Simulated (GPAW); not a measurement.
# Calculated records

## LiH: optical spectrum from first principles

Symmetry: Fm-3m, No. 225, cubic system. Conventional cell: a = 4.074 Å, b = 4.074 Å, c = 4.074 Å, α = 90.00°, β = 90.00°, γ = 90.00°. Nearest to Li lie 6 H at 2.04 Å. Nearest to H lie 6 Li at 2.04 Å. Farther neighbours are not listed.

```
Li H
1.0
     0.00000    2.03675    2.03675
     2.03675    0.00000    2.03675
     2.03675    2.03675    0.00000
Li H
1 1
Direct
  0.00000 0.00000 0.00000
  0.50000 0.50000 0.50000
```

```yaml
method: DFT, PBE, plane-wave PAW (GPAW data sets), scalar-relativistic, RPA, optical limit (and 2 further levels or steps)
program: GPAW 26.7.0
settings_of_one_run: response mesh 15×15×15, line width 0.15 eV, local field cutoff 50 eV, cutoff 500 eV, RPA kernel
cost: 3 runs, 17 s in all on 1 thread of Arm Neoverse V1, shared host (the runs of this entry)
notes: The database entry behind the starting cell differs from later determinations by our own check (the deuteride, about 0.2 % short). Excitons and phonon-assisted transitions are missing; PBE gaps are as a rule too small, which pulls the onset down and ε∞ up. Distinct maxima of Im ε, read by a parabola through the highest points, lie at 5.20 eV (4.3), 6.42 eV (4.9), 7.20 eV (5.6) and 8.07 eV (4.5).
electronic_dielectric_constant_eps_infinity_mean_over_x_y_and_z_by_symmetry_where_fewer_were_run_rpa: 3.88
main_peak_of_im_epsilon_first_axis: 7.20 eV
```

At this level (PBE, RPA) LiH has ε∞ = 3.88 and n = 1.99 at 1550 nm, and Im ε peaks at 7.2 eV. On the mesh the gap is 3.10 eV and the least direct gap 3.10 eV.

[Machine, clock and banner lines and Python warnings are left out of the logs.]

[Logs are printed without paths, hosts, clocks, repeated set-up lines and the standing remarks that a program may print on its own settings, such as how far it seeks lower states.]

[Hosts, paths, dates, database ids (printed as entryN), source tags and the programs' standing remarks are cut or masked in the printed files.]
